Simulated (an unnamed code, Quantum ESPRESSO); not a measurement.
# Angle-resolved view of bilayer InSe, part 5 of 6

How far below the vacuum do the levels of bilayer InSe lie, and where along the normal do they sit?

What experiments report for this system:
- Band energy, 2L, splitting at Gamma between v and v1 (±3/2): 0.87 eV (micro-ARPES; exfoliated bilayer under graphene; 100 K; Graphene-covered film; difference of two fitted band energies). “Indirect to direct gap crossover in two-dimensional InSe revealed by ARPES”, 2019, arxiv:1901.06943.

The unnamed code and Quantum ESPRESSO 7.5; DFT, LDA, plane-wave PAW, default files, scalar-relativistic (the session's first sound run).

So far. Step 5 (With spin–orbit coupling): On this path the gap is indirect, 0.57 eV, with the valence top between K and Γ and the conduction bottom at Γ. The least direct gap is 0.71 eV. Step 7 (Quantum ESPRESSO: planar potential): The two faces' values are one reading in the middle of a slightly sloping vacuum; the faces differ by about 0.04 eV.

## Step 8: Projected DOS and spectra

Level of this step: DFT, LDA, plane waves, ultrasoft GBRV pseudopotentials, scalar-relativistic (Quantum ESPRESSO).

projwfc.x splits the states by atom and shell, which the spectra need, since each shell has its own cross section.

projwfc.in

```
&projwfc
  prefix = 'pes'
  outdir = './tmp'
  filpdos = 'pes'
  ngauss = 0
  degauss = 0.00882
  DeltaE = 0.05
  Emin = -28.92
  Emax = 13.08
/
```

Launch:

```console
$ OMP_NUM_THREADS=1 mpirun -n 4 projwfc.x -in projwfc.in > projwfc.out
```

The program printed:

```text
[banner, memory and clock lines left out]
Program PROJWFC v.7.5 starts

          URL

     ./tmp/pes.save/

     IMPORTANT: XC functional enforced from input :
     Exchange-correlation= PZ
                           (   1   1   0   0   0   0   0)
     Any further DFT definition will be discarded
     Please, verify this is what you really want

     negative rho (up, down):  4.467E-04 0.000E+00

     Gaussian broadening (read from input): ngauss,degauss=   0    0.008820

     Calling projwave ....
     one sub-group per band group will be used

     linear algebra parallelized on   4 procs

  Problem Sizes
  natomwfc =           52
  nx       =           26
  nbnd     =           51
  nkstot   =            7
  npwx     =         3034
  nkb      =          144

     Atomic states used for projection
     (read from pseudopotential files):

     state #   1: atom   1 (Se ), wfc  1 (l=0 m= 1)
     state #   2: atom   1 (Se ), wfc  2 (l=1 m= 1)
     state #   3: atom   1 (Se ), wfc  2 (l=1 m= 2)
     state #   4: atom   1 (Se ), wfc  2 (l=1 m= 3)
     state #   5: atom   2 (In ), wfc  1 (l=2 m= 1)
     state #   6: atom   2 (In ), wfc  1 (l=2 m= 2)
     state #   7: atom   2 (In ), wfc  1 (l=2 m= 3)
     state #   8: atom   2 (In ), wfc  1 (l=2 m= 4)
     state #   9: atom   2 (In ), wfc  1 (l=2 m= 5)
     state #  10: atom   2 (In ), wfc  2 (l=0 m= 1)
     state #  11: atom   2 (In ), wfc  3 (l=1 m= 1)
     state #  12: atom   2 (In ), wfc  3 (l=1 m= 2)
     state #  13: atom   2 (In ), wfc  3 (l=1 m= 3)
     state #  14: atom   3 (In ), wfc  1 (l=2 m= 1)
     state #  15: atom   3 (In ), wfc  1 (l=2 m= 2)
     state #  16: atom   3 (In ), wfc  1 (l=2 m= 3)
     state #  17: atom   3 (In ), wfc  1 (l=2 m= 4)
     state #  18: atom   3 (In ), wfc  1 (l=2 m= 5)
     state #  19: atom   3 (In ), wfc  2 (l=0 m= 1)
     state #  20: atom   3 (In ), wfc  3 (l=1 m= 1)
[...]
state #  23: atom   4 (Se ), wfc  1 (l=0 m= 1)
     state #  24: atom   4 (Se ), wfc  2 (l=1 m= 1)
     state #  25: atom   4 (Se ), wfc  2 (l=1 m= 2)
     state #  26: atom   4 (Se ), wfc  2 (l=1 m= 3)
     state #  27: atom   5 (Se ), wfc  1 (l=0 m= 1)
     state #  28: atom   5 (Se ), wfc  2 (l=1 m= 1)
     state #  29: atom   5 (Se ), wfc  2 (l=1 m= 2)
     state #  30: atom   5 (Se ), wfc  2 (l=1 m= 3)
[...]
state #  41: atom   7 (In ), wfc  1 (l=2 m= 2)
     state #  42: atom   7 (In ), wfc  1 (l=2 m= 3)
     state #  43: atom   7 (In ), wfc  1 (l=2 m= 4)
     state #  44: atom   7 (In ), wfc  1 (l=2 m= 5)
     state #  45: atom   7 (In ), wfc  2 (l=0 m= 1)
     state #  46: atom   7 (In ), wfc  3 (l=1 m= 1)
     state #  47: atom   7 (In ), wfc  3 (l=1 m= 2)
     state #  48: atom   7 (In ), wfc  3 (l=1 m= 3)
     state #  49: atom   8 (Se ), wfc  1 (l=0 m= 1)
     state #  50: atom   8 (Se ), wfc  2 (l=1 m= 1)
     state #  51: atom   8 (Se ), wfc  2 (l=1 m= 2)
     state #  52: atom   8 (Se ), wfc  2 (l=1 m= 3)

 k =   0.0000000000  0.0000000000  0.0000000000
==== e(   1) =   -13.83611 eV ====
     psi = 0.501*[#  31]+0.460*[#  40]+0.015*[#  27]+0.010*[#  49]+0.003*[#  28]
          +0.003*[#  37]+0.003*[#  50]+0.002*[#  46]
    |psi|^2 = 0.999
==== e(   2) =   -13.82978 eV ====
     psi = 0.502*[#  14]+0.461*[#   5]+0.014*[#  23]+0.010*[#   1]+0.003*[#  24]
          +0.003*[#   2]+0.003*[#  20]+0.003*[#  11]
    |psi|^2 = 0.999
==== e(   3) =   -13.58819 eV ====
     psi = 0.200*[#  32]+0.200*[#  33]+0.172*[#  41]+0.172*[#  42]+0.072*[#  34]
          +0.072*[#  35]+0.048*[#  43]+0.048*[#  44]+0.003*[#  29]+0.003*[#  30]
          +0.002*[#  51]+0.002*[#  52]+0.001*[#  15]+0.001*[#  16]
    |psi|^2 = 0.999
==== e(   4) =   -13.58819 eV ====
     psi = 0.200*[#  32]+0.200*[#  33]+0.172*[#  41]+0.172*[#  42]+0.072*[#  34]
          +0.072*[#  35]+0.048*[#  43]+0.048*[#  44]+0.003*[#  29]+0.003*[#  30]
          +0.002*[#  51]+0.002*[#  52]+0.001*[#  15]+0.001*[#  16]
    |psi|^2 = 0.999
==== e(   5) =   -13.58409 eV ====
     psi = 0.202*[#  15]+0.202*[#  16]+0.169*[#   6]+0.169*[#   7]+0.075*[#  17]
          +0.075*[#  18]+0.046*[#   8]+0.046*[#   9]+0.003*[#  25]+0.003*[#  26]
          +0.002*[#   3]+0.002*[#   4]
    |psi|^2 = 0.999
==== e(   6) =   -13.58409 eV ====
     psi = 0.202*[#  15]+0.202*[#  16]+0.169*[#   6]+0.169*[#   7]+0.075*[#  17]
          +0.075*[#  18]+0.046*[#   8]+0.046*[#   9]+0.003*[#  25]+0.003*[#  26]
          +0.002*[#   3]+0.002*[#   4]
    |psi|^2 = 0.999
==== e(   7) =   -13.47823 eV ====
     psi = 0.406*[#  34]+0.406*[#  35]+0.076*[#  41]+0.076*[#  42]+0.014*[#  32]
          +0.014*[#  33]+0.003*[#  29]+0.003*[#  30]
    |psi|^2 = 0.999
==== e(   8) =   -13.47823 eV ====
     psi = 0.406*[#  34]+0.406*[#  35]+0.076*[#  41]+0.076*[#  42]+0.014*[#  32]
          +0.014*[#  33]+0.003*[#  29]+0.003*[#  30]
    |psi|^2 = 0.999
==== e(   9) =   -13.47581 eV ====
     psi = 0.404*[#  17]+0.404*[#  18]+0.076*[#   6]+0.076*[#   7]+0.015*[#  15]
          +0.015*[#  16]+0.003*[#  25]+0.003*[#  26]+0.001*[#   8]+0.001*[#   9]

    |psi|^2 = 0.999
==== e(  10) =   -13.47581 eV ====
     psi = 0.404*[#  17]+0.404*[#  18]+0.076*[#   6]+0.076*[#   7]+0.015*[#  15]
          +0.015*[#  16]+0.003*[#  25]+0.003*[#  26]+0.001*[#   8]+0.001*[#   9]

    |psi|^2 = 0.999
==== e(  11) =   -13.46582 eV ====
     psi = 0.427*[#  43]+0.427*[#  44]+0.065*[#  32]+0.065*[#  33]+0.003*[#  51]
          +0.003*[#  52]+0.003*[#  41]+0.003*[#  42]+0.001*[#  34]+0.001*[#  35]

    |psi|^2 = 0.999
==== e(  12) =   -13.46582 eV ====
     psi = 0.427*[#  43]+0.427*[#  44]+0.065*[#  32]+0.065*[#  33]+0.003*[#  51]
          +0.003*[#  52]+0.003*[#  41]+0.003*[#  42]+0.001*[#  34]+0.001*[#  35]

    |psi|^2 = 0.999
==== e(  13) =   -13.46060 eV ====
     psi = 0.428*[#   8]+0.428*[#   9]+0.064*[#  15]+0.064*[#  16]+0.003*[#   3]
          +0.003*[#   4]+0.002*[#   6]+0.002*[#   7]+0.001*[#  17]+0.001*[#  18]

    |psi|^2 = 0.999
==== e(  14) =   -13.46060 eV ====
     psi = 0.428*[#   8]+0.428*[#   9]+0.064*[#  15]+0.064*[#  16]+0.003*[#   3]
          +0.003*[#   4]+0.002*[#   6]+0.002*[#   7]+0.001*[#  17]+0.001*[#  18]

    |psi|^2 = 0.999
==== e(  15) =   -13.32224 eV ====
     psi = 0.273*[#  40]+0.213*[#  31]+0.147*[#   5]+0.114*[#  14]+0.082*[#  27]
          +0.060*[#  23]+0.031*[#  49]+0.020*[#  36]+0.016*[#   1]+0.015*[#  19]
          +0.008*[#  45]+0.005*[#  37]+0.004*[#  20]+0.004*[#  10]+0.003*[#  50]
          +0.002*[#  46]+0.001*[#   2]+0.002*[#  28]+0.001*[#  11]
    |psi|^2 = 0.999
==== e(  16) =   -13.28770 eV ====
     psi = 0.284*[#   5]+0.260*[#  14]+0.157*[#  40]+0.148*[#  31]+0.037*[#   1]
          +0.032*[#  23]+0.021*[#  49]+0.015*[#  27]+0.011*[#  10]+0.009*[#  19]
[...]
+0.011*[#  23]
[...]
+0.023*[#  49]
[...]
+0.002*[#  46]+0.001*[#   5]+0.002*[#  40]+0.001*[#  37]
[...]
+0.001*[#  31]+0.001*[#  46]
[...]
+0.002*[#  18]
[...]
+0.002*[#  18]
[...]
+0.001*[#  26]+0.001*[#   6]+0.001*[#   7]
[...]
+0.001*[#  26]+0.001*[#   6]+0.001*[#   7]
[...]
+0.002*[#  14]+0.002*[#   5]+0.002*[#  31]+0.001*[#  49]
[...]
+0.002*[#  40]
[...]
+0.015*[#  11]
[...]
+0.015*[#   1]+0.013*[#  28]+0.006*[#  23]+0.001*[#  19]
[...]
+0.010*[#  46]+0.003*[#  27]+0.001*[#  49]
[...]
+0.011*[#  52]
[...]
+0.011*[#  52]
[...]
+0.012*[#  30]
[...]
+0.012*[#  30]
[...]
psi = 0.003*[#  20]+0.003*[#  37]+0.001*[#  11]
[...]
+0.005*[#  26]
[...]
+0.005*[#  26]
[...]
+0.008*[#   4]
[...]
k =   0.0000000000  0.1924500897  0.0000000000
[...]
+0.002*[#  50]+0.002*[#  17]+0.002*[#  18]
[...]
+0.003*[#  24]+0.003*[#  11]+0.002*[#   2]
[...]
+0.002*[#   1]+0.001*[#  20]+0.001*[#  37]
[...]
+0.002*[#  10]+0.001*[#  45]
[...]
+0.001*[#  51]+0.001*[#  52]
[...]
+0.001*[#  28]+0.001*[#  20]+0.001*[#  36]
[...]
+0.002*[#  52]
[...]
+0.002*[#  29]+0.002*[#  30]
[...]
+0.002*[#   8]+0.002*[#   9]
[...]
+0.007*[#  35]+0.003*[#  51]+0.003*[#  52]
[...]
+0.001*[#  15]+0.001*[#  16]
[...]
+0.002*[#  10]+0.001*[#  51]+0.001*[#  52]+0.001*[#  11]
[...]
+0.001*[#  43]+0.001*[#  44]
[...]
+0.001*[#  15]+0.001*[#  16]+0.001*[#  32]+0.001*[#  33]
[...]
+0.004*[#  47]+0.004*[#  48]
[...]
+0.003*[#  39]+0.003*[#  27]
[...]
+0.004*[#  29]+0.004*[#  30]
[...]
+0.003*[#  50]+0.003*[#   2]
[...]
+0.003*[#   1]+0.002*[#  27]
[...]
+0.002*[#  11]+0.002*[#  20]
[...]
k =   0.0000000000  0.3849001795  0.0000000000
[...]
+0.002*[#  31]+0.001*[#  15]+0.001*[#  16]+0.001*[#  14]
[...]
+0.003*[#  23]+0.003*[#  49]+0.001*[#   5]+0.001*[#  31]
[...]
+0.004*[#  27]+0.004*[#  19]+0.003*[#  21]+0.003*[#  22]
[...]
k =   0.0000000000 -0.5773502692  0.0000000000
[...]
+0.003*[#  15]+0.003*[#  16]+0.001*[#   8]+0.001*[#   9]
[...]
+0.001*[#  20]+0.001*[#  14]+0.001*[#  29]+0.001*[#  30]
[...]
+0.002*[#  49]+0.002*[#  11]+0.001*[#   2]+0.001*[#   1]
[...]
+0.001*[#  20]+0.001*[#  23]+0.001*[#  47]+0.001*[#  48]
[...]
+0.004*[#  49]+0.003*[#  12]+0.003*[#  13]+0.001*[#  40]
[...]
+0.003*[#   3]+0.003*[#   4]+0.002*[#  25]+0.002*[#  26]
[...]
+0.003*[#  52]+0.002*[#   2]+0.001*[#   3]+0.001*[#   4]
[...]
+0.001*[#  36]+0.001*[#  19]+0.001*[#  51]+0.001*[#  52]
[...]
k =   0.1666666667  0.2886751346  0.0000000000
[...]
+0.001*[#  12]+0.001*[#  13]+0.001*[#  43]+0.001*[#  44]
[...]
+0.002*[#  33]+0.002*[#  14]+0.001*[#  15]+0.001*[#  16]
[...]
+0.001*[#  18]
[...]
+0.001*[#  15]+0.001*[#  16]+0.001*[#  37]
[...]
+0.001*[#  13]
[...]
+0.002*[#  23]+0.001*[#  47]+0.001*[#  48]
[...]
+0.003*[#  49]+0.002*[#   1]+0.002*[#  20]
[...]
+0.004*[#  46]+0.004*[#  36]+0.002*[#  23]+0.001*[#  27]
[...]
+0.003*[#  28]+0.002*[#  27]
[...]
+0.001*[#  12]+0.001*[#  13]
[...]
+0.002*[#   2]
[...]
+0.002*[#  25]+0.002*[#  26]+0.002*[#  23]+0.001*[#  50]
[...]
+0.001*[#  26]
[...]
k =   0.1666666667  0.4811252244  0.0000000000
[...]
+0.002*[#   5]+0.001*[#  21]+0.001*[#  22]+0.001*[#  28]
[...]
+0.002*[#  22]+0.002*[#  24]
[...]
+0.001*[#  18]+0.001*[#  27]
[...]
+0.002*[#  52]
[...]
+0.002*[#   4]
[...]
+0.001*[#  49]+0.001*[#  28]
[...]
+0.001*[#   5]
[...]
+0.032*[#  44]+0.003*[#  32]+0.003*[#  33]
[...]
+0.023*[#   9]+0.002*[#  15]+0.002*[#  16]
[...]
+0.006*[#  18]+0.002*[#  27]+0.002*[#  49]
[...]
+0.005*[#  35]+0.002*[#  23]+0.002*[#   1]
[...]
+0.003*[#  15]+0.003*[#  16]
[...]
==== e(  18) =   -13.27541 eV ====
     psi = 0.211*[#   6]+0.211*[#   7]+0.180*[#  15]+0.180*[#  16]+0.057*[#   8]
[...]
+0.003*[#  32]+0.003*[#  33]
    |psi|^2 = 1.000
==== e(  19) =   -13.09019 eV ====
     psi = 0.502*[#  40]+0.478*[#  31]+0.003*[#  43]+0.003*[#  44]+0.002*[#  34]
[...]
|psi|^2 = 1.000
==== e(  20) =   -13.08772 eV ====
     psi = 0.505*[#   5]+0.474*[#  14]+0.003*[#   8]+0.003*[#   9]+0.002*[#  17]
[...]
|psi|^2 = 1.000
==== e(  21) =   -11.49209 eV ====
     psi = 0.348*[#  27]+0.298*[#  23]+0.025*[#  32]+0.025*[#  33]+0.024*[#  34]
[...]
+0.001*[#  45]
    |psi|^2 = 0.999
==== e(  22) =   -11.27763 eV ====
     psi = 0.198*[#  49]+0.187*[#   1]+0.182*[#  23]+0.145*[#  27]+0.014*[#  47]
[...]
+0.005*[#  19]+0.005*[#  36]
    |psi|^2 = 0.999
==== e(  23) =   -11.22011 eV ====
     psi = 0.369*[#  49]+0.306*[#   1]+0.024*[#  47]+0.024*[#  48]+0.023*[#  27]
[...]
+0.001*[#  38]+0.001*[#  39]+0.001*[#  51]+0.001*[#  52]
    |psi|^2 = 1.000
==== e(  24) =   -11.17266 eV ====
     psi = 0.208*[#  23]+0.201*[#   1]+0.171*[#  27]+0.123*[#  49]+0.015*[#  15]
[...]
+0.010*[#  34]+0.010*[#  35]+0.009*[#  41]+0.009*[#  42]+0.008*[#  47]
          +0.008*[#  48]+0.007*[#  43]+0.007*[#  44]+0.004*[#  10]+0.004*[#  36]
          +0.003*[#  11]+0.003*[#  19]+0.002*[#  37]+0.002*[#  45]+0.002*[#  46]
          +0.002*[#  14]+0.002*[#  20]+0.001*[#   5]
    |psi|^2 = 1.000
==== e(  25) =    -5.56399 eV ====
     psi = 0.171*[#  19]+0.158*[#  36]+0.114*[#  10]+0.112*[#  45]+0.061*[#  25]
          +0.061*[#  26]+0.059*[#  29]+0.059*[#  30]+0.030*[#   3]+0.030*[#   4]
          +0.030*[#  51]+0.030*[#  52]+0.013*[#  28]+0.010*[#  24]+0.005*[#  38]
          +0.005*[#  39]+0.004*[#  23]+0.004*[#  27]+0.004*[#   1]+0.004*[#  11]
          +0.004*[#  49]+0.004*[#  46]+0.003*[#  21]+0.003*[#  22]+0.003*[#   2]
          +0.003*[#  50]+0.002*[#  12]+0.002*[#  13]+0.002*[#  47]+0.002*[#  48]

    |psi|^2 = 0.995
==== e(  26) =    -5.447
```

This step gave:

| Quantity | Value |
| --- | --- |
| gap from the DOS mesh | 0.637 eV |
| share of occupied states in no projected shell | 0.0019 of the occupied states in the window |

(Continued in part 6 of 6.)

[Logs are printed without paths, hosts, clocks, repeated set-up lines and the standing remarks that a program may print on its own settings, such as how far it seeks lower states.]

[Hosts, paths, dates, database ids (printed as entryN), source tags and the programs' standing remarks are cut or masked in the printed files.]

[Maps of the electrostatic potential energy from the unnamed code leave out the sawtooth potential of an applied field or a dipole correction, so their vacuum need not be flat; work functions include it.]
